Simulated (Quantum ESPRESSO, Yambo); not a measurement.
# InP (F-43m): Bethe-Salpeter spectra with Yambo, part 2 of 3

Wanted: excitons and ε₂ of InP (F-43m).

Quantum ESPRESSO 7.5 and Yambo 5.3.0; PBE and many-body steps on it, plane waves. Known limits of the many-body steps: not at the basis limit; mesh may overstate the screening; coarse k mesh; bindings not settled in the k mesh.

So far. Step 4 (Screening and self-energy, 4×4×4 mesh, 254 bands …): The gap on the mesh goes from 0.66 eV to 1.34 eV, a correction of +0.69 eV. Step 5 (Excitons): The lowest state lies at 1.274 eV, 0.070 eV under the direct gap.

## 6. Beyond Tamm-Dancoff

Level of this step: Bethe-Salpeter equation on PBE with a scissors shift with spin-orbit coupling, plane waves, norm-conserving pseudopotentials (Yambo).

Input file bse4.in:

```
optics
bss
bse
em1s
dipoles
rim_cut
RandQpts= 1000000
RandGvec= 1 RL
Chimod= "HARTREE"
BSKmod= "SEX"
BSEmod= "coupling"
BSSmod= "d"
BSENGexx= 30 Ry
BSENGBlk= 6 Ry
% BSEQptR
 1 | 1 |
%
% BSEBands
 23 | 30 |
%
% BEnRange
 0 | 5 | eV
%
% BDmRange
 0.1 | 0.1 | eV
%
BEnSteps= 101
% BLongDir
 1 | 0 | 0 |
%
% BndsRnXs
 1 | 132 |
%
NGsBlkXs= 6 Ry
% LongDrXs
 1 | 1 | 1 |
%
% KfnQP_E
 0.685 | 1.0 | 1.0 |
%
WRbsWF
```

Started as:

```console
> OMP_NUM_THREADS=2 mpirun -n 2 yambo -F bse4.in -J bse4,bse3_W -C bse4 > bse4.log
```

The log of the run:

```text
 Yambo, version 5.3.0

 [02] CORE Variables Setup
 =========================

  [... cell, symmetries and grids as in the set-up ...]

  [02.05] Energies & Occupations
  ==============================

  [X] === General ===
  [X] Electronic Temperature                        :  0.000000  0.000000 [eV K]
  [X] Bosonic    Temperature                        :  0.000000  0.000000 [eV K]
  [X] Finite Temperature mode                       : no
  [X] El. density                                   :  0.51453E+24 [cm-3]
  [X] Fermi Level                                   :  8.294647 [eV]

  [X] === Gaps and Widths ===
  [X] Conduction Band Min                           :  0.659272 [eV]
  [X] Valence Band Max                              :  0.000000 [eV]
  [X] Filled Bands                                  :  26
  [X] Empty Bands                                   :   27  254
  [X] Direct Gap                                    :  0.659272 [eV]
  [X] Direct Gap localized at k                     :  1
  [X] Indirect Gap                                  :  0.659272 [eV]
  [X] Indirect Gap between kpts                     :  1  1
  [X] Last valence band width                       :  2.861029 [eV]
  [X] 1st conduction band width                     :  3.600576 [eV]

 [03] Transferred momenta grid and indexing
 ==========================================

 IBZ Q-points                                      :   8
 BZ  Q-points                                      :   64

 K/Q-points units:
 rlu = crystal or reduced units; cc = cartesian coordinates; iku = interal k-units

 Q [1]          [rlu]:  0.000000  0.000000  0.000000
 Q [2]          [rlu]:  0.92257E-17  0.92257E-17  0.25000
 Q [3]          [rlu]: -0.18451E-16 -0.18451E-16 -0.50000
[...]
[K+QP] Valence Band Max                           :  0.000000 [eV]
  [K+QP] Filled Bands                               :  26
  [K+QP] Empty Bands                                :   27  254
  [K+QP] Direct Gap                                 :  1.344272 [eV]
  [K+QP] Direct Gap localized at k                  :  1
  [K+QP] Indirect Gap                               :  1.344272 [eV]
  [K+QP] Indirect Gap between kpts                  :  1  1
  [K+QP] Last valence band width                    :  2.861029 [eV]
  [K+QP] 1st conduction band width                  :  3.600576 [eV]

  [coarse-grid] Minimum Bare Gap        [ev]:  0.659272
  [coarse-grid] Minimum Gap Correction  [ev]:  0.685000

  Eqp @ K [1]
  -114.9666 -114.9666  -78.0737  -78.0737  -71.4289  -71.4289  -71.4289  -71.4289
  -14.66581 -14.66581 -14.66581 -14.66581 -13.88241 -13.88241 -13.78124 -13.78124
   -13.781      -13.781      -11.522      -11.522     -0.98835E-01 -0.98835E-01 -0.58316E-09 -0.49087E-09
[...]
Eqp @ K [2]
[...]
Eqp @ K [3]
[...]
Eqp @ K [4]
[...]
Eqp @ K [5]
[...]
[... 2 further k-points ...]
  Eqp @ K [8]
[...]
12.70084  12.76882  15.12793  15.14204  17.22865  17.44719  17.98566  18.00092
   18.03814  18.20008  18.23201  18.23258  19.15969  19.15989  19.63124  19.64935

 [06] Dipoles
 ============

  [06.01] Setup: observables and procedures
  =========================================

  [WARNING] [r,Vnl^pseudo] included in position and velocity dipoles.

  [WARNING] In case H contains other non local terms, these are neglected

 [07] Static Dielectric Matrix
 =============================

    [08.01.05.02] Main kernel loop
    ==============================

    [08.01.05.03] Wave-Function Phases
    ==================================

    [BSE] WF phases found       :  37.50000 [o/o]

   [08.01.06] BSE solver(s) @q1
   ============================

   [08.01.07] Diago Solver @q1
   ===========================

   [WARNING] Parallel non-herm diag not yet implemented. Switching to LK

 [11] Game Over & Game summary
```

This step gave:

| Item | Value |
| --- | --- |
| transitions in the window | 1024 |
| direct gap of the transition levels | 1.344 eV |
| lowest state | 1.276 eV |
| first strong exciton (over a fiftieth of the strongest listed) | 1.294 eV |
| binding of the lowest state below the direct gap | 0.06797 eV |
| Coulomb term of one mesh cell | 0.06404 eV |

The binding is 1.1 times the screened Coulomb term of one mesh cell (0.06 eV), so it is not shown settled.

The lowest state lies at 1.276 eV, 0.068 eV under the direct gap.

## 7. Finite momentum (q 2)

Input file bse5.in:

```
optics
bss
bse
em1s
dipoles
rim_cut
RandQpts= 1000000
RandGvec= 1 RL
Chimod= "HARTREE"
BSKmod= "SEX"
BSEmod= "resonant"
BSSmod= "d"
BSENGexx= 30 Ry
BSENGBlk= 6 Ry
% BSEQptR
 2 | 2 |
%
% BSEBands
 21 | 30 |
%
% BEnRange
 0 | 4 | eV
%
% BDmRange
 0.1 | 0.1 | eV
%
BEnSteps= 81
% BLongDir
 1 | 0 | 0 |
%
% BndsRnXs
 1 | 132 |
%
NGsBlkXs= 6 Ry
% LongDrXs
 1 | 1 | 1 |
%
% KfnQP_E
 0.685 | 1.0 | 1.0 |
%
WRbsWF
```

Started as:

```console
> OMP_NUM_THREADS=2 mpirun -n 2 yambo -F bse5.in -J bse5,bse3_W -C bse5 > bse5.log
```

The log of the run:

```text
 Yambo, version 5.3.0

 [02] CORE Variables Setup
 =========================

  [... cell, symmetries and grids as in the set-up ...]

  [02.05] Energies & Occupations
  ==============================

  [X] === General ===
  [X] Electronic Temperature                        :  0.000000  0.000000 [eV K]
  [X] Bosonic    Temperature                        :  0.000000  0.000000 [eV K]
  [X] Finite Temperature mode                       : no
  [X] El. density                                   :  0.51453E+24 [cm-3]
  [X] Fermi Level                                   :  8.294647 [eV]

  [X] === Gaps and Widths ===
  [X] Conduction Band Min                           :  0.659272 [eV]
  [X] Valence Band Max                              :  0.000000 [eV]
  [X] Filled Bands                                  :  26
  [X] Empty Bands                                   :   27  254
  [X] Direct Gap                                    :  0.659272 [eV]
  [X] Direct Gap localized at k                     :  1
  [X] Indirect Gap                                  :  0.659272 [eV]
  [X] Indirect Gap between kpts                     :  1  1
  [X] Last valence band width                       :  2.861029 [eV]
  [X] 1st conduction band width                     :  3.600576 [eV]

 [03] Transferred momenta grid and indexing
 ==========================================

 IBZ Q-points                                      :   8
 BZ  Q-points                                      :   64

 K/Q-points units:
 rlu = crystal or reduced units; cc = cartesian coordinates; iku = interal k-units

 Q [1]          [rlu]:  0.000000  0.000000  0.000000
 Q [2]          [rlu]:  0.92257E-17  0.92257E-17  0.25000
 Q [3]          [rlu]: -0.18451E-16 -0.18451E-16 -0.50000
[...]
[K+QP] Fermi Level                                :  0.000000 [eV]

  [K+QP] === Gaps and Widths ===
  [K+QP] Conduction Band Min                        :  1.344272 [eV]
  [K+QP] Valence Band Max                           :  0.000000 [eV]
  [K+QP] Filled Bands                               :  26
  [K+QP] Empty Bands                                :   27  254
  [K+QP] Direct Gap                                 :  1.344272 [eV]
  [K+QP] Direct Gap localized at k                  :  1
  [K+QP] Indirect Gap                               :  1.344272 [eV]
  [K+QP] Indirect Gap between kpts                  :  1  1
  [K+QP] Last valence band width                    :  2.861029 [eV]
  [K+QP] 1st conduction band width                  :  3.600576 [eV]

  [coarse-grid] Minimum Bare Gap        [ev]:  0.659272
  [coarse-grid] Minimum Gap Correction  [ev]:  0.685000

  Eqp @ K [1]
  -114.9666 -114.9666  -78.0737  -78.0737  -71.4289  -71.4289  -71.4289  -71.4289
  -14.66581 -14.66581 -14.66581 -14.66581 -13.88241 -13.88241 -13.78124 -13.78124
   -13.781      -13.781      -11.522      -11.522     -0.98835E-01 -0.98835E-01 -0.58316E-09 -0.49087E-09
[...]
Eqp @ K [2]
[...]
Eqp @ K [3]
[...]
Eqp @ K [4]
[...]
Eqp @ K [5]
[...]
[... 2 further k-points ...]
  Eqp @ K [8]
[...]
12.70084  12.76882  15.12793  15.14204  17.22865  17.44719  17.98566  18.00092
   18.03814  18.20008  18.23201  18.23258  19.15969  19.15989  19.63124  19.64935

 [06] Dipoles
 ============

  [06.01] Setup: observables and procedures
  =========================================

  [WARNING] [r,Vnl^pseudo] included in position and velocity dipoles.

  [WARNING] In case H contains other non local terms, these are neglected

 [07] Static Dielectric Matrix
 =============================

    [08.01.05.02] Main kernel loop
    ==============================

   [08.01.06] BSE solver(s) @q2
   ============================

   [08.01.07] Diago Solver @q2
   ===========================

 [11] Game Over & Game summary
```

Numbers from this step:

| Property | Result |
| --- | --- |
| transitions in the window | 1536 |
| lowest state | 1.809 eV |
| first strong exciton (over a fiftieth of the strongest listed) | 1.908 eV |

The lowest state lies at 1.809 eV.

The ε₂ has structure finer than the step of the table below, so its rows give means over 0.2 eV, whole bins alone (the curve runs from 0 to 4 eV). Peaks (eV: height): BSE 3.85: 3.11; no electron-hole interaction 3.85: 2.26.

Longitudinal response along q; broadening 0.1 eV; transition window only; momentum transfer q number 2. Limits: finite bands, cutoff and mesh; mesh may overstate the screening; coarse k mesh; exciton not shown settled in the k mesh. Table of ε₂ by photon energy; means over each step:

```
photon energy (eV)     BSE  no electron-hole interaction
               0.2  0.0290                        0.0256
               0.4  0.0315                        0.0277
               0.6  0.0345                        0.0300
               0.8  0.0379                        0.0328
               1.0  0.0419                        0.0359
               1.2  0.0466                        0.0396
               1.4  0.0525                        0.0441
               1.6  0.0599                        0.0497
               1.8  0.0708                        0.0573
               2.0  0.0852                        0.0690
               2.2   0.116                        0.0901
               2.4   0.215                         0.169
               2.6   0.196                         0.162
               2.8   0.178                         0.133
               3.0   0.225                         0.156
               3.2   0.338                         0.212
               3.4   0.686                         0.350
               3.6    2.12                         0.894
               3.8    3.05                          1.99
```

## 8. Finite momentum (q 3)

bse6.in, as its differences from bse5.in of step 7:

```diff
@@ -15,3 +15,3 @@
 % BSEQptR
- 2 | 2 |
+ 3 | 3 |
 %
```

Started as:

```console
> OMP_NUM_THREADS=2 mpirun -n 2 yambo -F bse6.in -J bse6,bse3_W -C bse6 > bse6.log
```

The log of the run:

```text
 Yambo, version 5.3.0

 [02] CORE Variables Setup
 =========================

  [... cell, symmetries and grids as in the set-up ...]

  [02.05] Energies & Occupations
  ==============================

  [X] === General ===
  [X] Electronic Temperature                        :  0.000000  0.000000 [eV K]
  [X] Bosonic    Temperature                        :  0.000000  0.000000 [eV K]
  [X] Finite Temperature mode                       : no
  [X] El. density                                   :  0.51453E+24 [cm-3]
[...]
18.03814  18.20008  18.23201  18.23258  19.15969  19.15989  19.63124  19.64935

 [06] Dipoles
 ============

  [06.01] Setup: observables and procedures
  =========================================

  [WARNING] [r,Vnl^pseudo] included in position and velocity dipoles.

  [WARNING] In case H contains other non local terms, these are neglected

 [07] Static Dielectric Matrix
 =============================

    [08.01.05.02] Main kernel loop
    ==============================

   [08.01.06] BSE solver(s) @q3
   ============================

   [08.01.07] Diago Solver @q3
   ===========================

 [11] Game Over & Game summary
```

Numbers from this step:

* transitions in the window: 1536
* lowest state: 2.065 eV
* first strong exciton (over a fiftieth of the strongest listed): 2.097 eV

The lowest state lies at 2.065 eV.

## 9. RPA with local fields (no direct term)

Input file bse7.in:

```
optics
bss
bse
em1s
dipoles
rim_cut
RandQpts= 1000000
RandGvec= 1 RL
Chimod= "HARTREE"
BSKmod= "HARTREE"
BSEmod= "resonant"
BSSmod= "h"
BSENGexx= 30 Ry
BSENGBlk= 6 Ry
% BSEQptR
 1 | 1 |
%
% BSEBands
 21 | 34 |
%
% BEnRange
 0 | 6 | eV
%
% BDmRange
 0.1 | 0.1 | eV
%
BEnSteps= 121
% BLongDir
 1 | 0 | 0 |
%
% BndsRnXs
 1 | 132 |
%
NGsBlkXs= 6 Ry
% LongDrXs
 1 | 1 | 1 |
%
% KfnQP_E
 0.685 | 1.0 | 1.0 |
%
BSHayTrs= -0.02
```

Started as:

```console
> OMP_NUM_THREADS=2 mpirun -n 2 yambo -F bse7.in -J bse7,bse3_W -C bse7 > bse7.log
```

The log of the run:

```text
 Yambo, version 5.3.0

 [02] CORE Variables Setup
 =========================

  [... cell, symmetries and grids as in the set-up ...]

  [02.05] Energies & Occupations
  ==============================

  [X] === General ===
  [X] Electronic Temperature                        :  0.000000  0.000000 [eV K]
  [X] Bosonic    Temperature                        :  0.000000  0.000000 [eV K]
  [X] Finite Temperature mode                       : no
  [X] El. density                                   :  0.51453E+24 [cm-3]
[...]
===========================

  [08.02] BSE solver(s) @q1
  =========================

  [08.03] Haydock Solver in the optics basis @q1 using the hermitian scheme
  =========================================================================

  Accuracy (requested)      : -0.020000 [o/o]

  [WARNING] [EPS_extend] Possible inaccuracy in the EPS prolungation

  [WARNING] [EPS_extend] Possible inaccuracy in the EPS prolungation

  [WARNING] [EPS_extend] Possible inaccuracy in the EPS prolungation

  [WARNING] [EPS_extend] Possible inaccuracy in the EPS prolungation

  [WARNING] [EPS_extend] Possible inaccuracy in the EPS prolungation
  Iterations                :   53

 [11] Game Over & Game summary
```

Numbers from this step:

* transitions in the window: 3072
* direct gap of the transition levels: 1.344 eV

## 10. Negative scissors

Input file bse8.in:

```
optics
bss
bse
em1s
dipoles
rim_cut
RandQpts= 1000000
RandGvec= 1 RL
Chimod= "HARTREE"
BSKmod= "SEX"
BSEmod= "resonant"
BSSmod= "d"
BSENGexx= 30 Ry
BSENGBlk= 6 Ry
% BSEQptR
 1 | 1 |
%
% BSEBands
 23 | 30 |
%
% BEnRange
 0 | 4 | eV
%
% BDmRange
 0.1 | 0.1 | eV
%
BEnSteps= 81
% BLongDir
 1 | 0 | 0 |
%
% BndsRnXs
 1 | 132 |
%
NGsBlkXs= 6 Ry
% LongDrXs
 1 | 1 | 1 |
%
% KfnQP_E
 -3.0 | 1.0 | 1.0 |
%
WRbsWF
```

Started as:

```console
> OMP_NUM_THREADS=2 mpirun -n 2 yambo -F bse8.in -J bse8,bse3_W -C bse8 > bse8.log
```

The log of the run:

```text
 Yambo, version 5.3.0

 [02] CORE Variables Setup
 =========================

  [... cell, symmetries and grids as in the set-up ...]

  [02.05] Energies & Occupations
  ==============================

  [X] === General ===
  [X] Electronic Temperature                        :  0.000000  0.000000 [eV K]
  [X] Bosonic    Temperature                        :  0.000000  0.000000 [eV K]
  [X] Finite Temperature mode                       : no
  [X] El. density                                   :  0.51453E+24 [cm-3]
  [X] Fermi Level                                   :  8.294647 [eV]

  [X] === Gaps and Widths ===
  [X] Conduction Band Min                           :  0.659272 [eV]
  [X] Valence Band Max                              :  0.000000 [eV]
  [X] Filled Bands                                  :  26
  [X] Empty Bands                                   :   27  254
  [X] Direct Gap                                    :  0.659272 [eV]
  [X] Direct Gap localized at k                     :  1
  [X] Indirect Gap                                  :  0.659272 [eV]
  [X] Indirect Gap between kpts                     :  1  1
  [X] Last valence band width                       :  2.861029 [eV]
  [X] 1st conduction band width                     :  3.600576 [eV]

 [03] Transferred momenta grid and indexing
 ==========================================

 IBZ Q-points                                      :   8
 BZ  Q-points                                      :   64

 K/Q-points units:
 rlu = crystal or reduced units; cc = cartesian coordinates; iku = interal k-units

 Q [1]          [rlu]:  0.000000  0.000000  0.000000
 Q [2]          [rlu]:  0.92257E-17  0.92257E-17  0.25000
 Q [3]          [rlu]: -0.18451E-16 -0.18451E-16 -0.50000
[...]
============

  [06.01] Setup: observables and procedures
  =========================================

  [WARNING] [x,Vnl] slows the Dipoles computation. To neglect it rename the ns.kb_pp file

  [WARNING] [r,Vnl^pseudo] included in position and velocity dipoles.

  [WARNING] In case H contains other non local terms, these are neglected

 [07] Static Dielectric Matrix
 =============================

    [08.01.05.02] Main kernel loop
    ==============================

     Brillouin Zone Q/K grids (IBZ/BZ)                :    8   64    8   64
     RL vectors                                       :   5029 [WF]
     Coulomb cutoff potential                         : none
     Parallel Roles                                   : eh.k
     BS kernel          wavefunctions                 : Perdew, Burke & Ernzerhof(X)+Perdew, Burke & Ernzerhof(C)
     Static diel. fun.  energies                      : Perdew, Burke & Ernzerhof(X)+Perdew, Burke & Ernzerhof(C)
     wavefunctions                                    : Perdew, Burke & Ernzerhof(X)+Perdew, Burke & Ernzerhof(C)
     [K] Identifier                                   :   523
     [K] Dimension                                    :   928
     [K] Bands                                        :  23  30
     [K] Exchange                                     : yes [res]
     [K] Correlation                                  : yes [res]
     [K] Kernel`s coupling                            : no
     [K] Exchange                                     : no [cpl]
     [K] Correlation                                  : no [cpl]
     [K] W interaction is bare                        : no
     [K] ALDA kernel in R-space                       : no
     [K] RL vectors                                   :   965 [exchange]
     [K] RL vectors                                   :   89 [correlation]
     [K] E/h energy range                             : -1.000000 -1.000000 [eV]
     [K] Coupling range                               :  100.0000  100.0000 [o/o]
     [W] Interaction is diagonal                      : no

[ERROR] STOP signal received while in[08.01.05.02] Main kernel loop
[ERROR] EMPTY WF index @ b21 k1 spin1 ID0
```

The run stopped with an error.

The program's words: [ERROR] STOP signal received while in[08.01.05.02] Main kernel loop [ERROR] EMPTY WF index @ b21 k1 spin1 ID0

The fault put into this input: negative scissors.

[end of part 2 of 3]

[Paths, hosts, dates, memory and timing lines, banners, echoed tables and standing remarks are left out of the program output.]

[Logs are printed without paths, hosts, clocks, repeated set-up lines and the standing remarks that a program may print on its own settings, such as how far it seeks lower states.]

[Runs of the session that timed out or met a known fault of the program may be left out.]

[Hosts, paths, dates, database ids (printed as entryN), source tags and the programs' standing remarks are cut or masked in the printed files.]
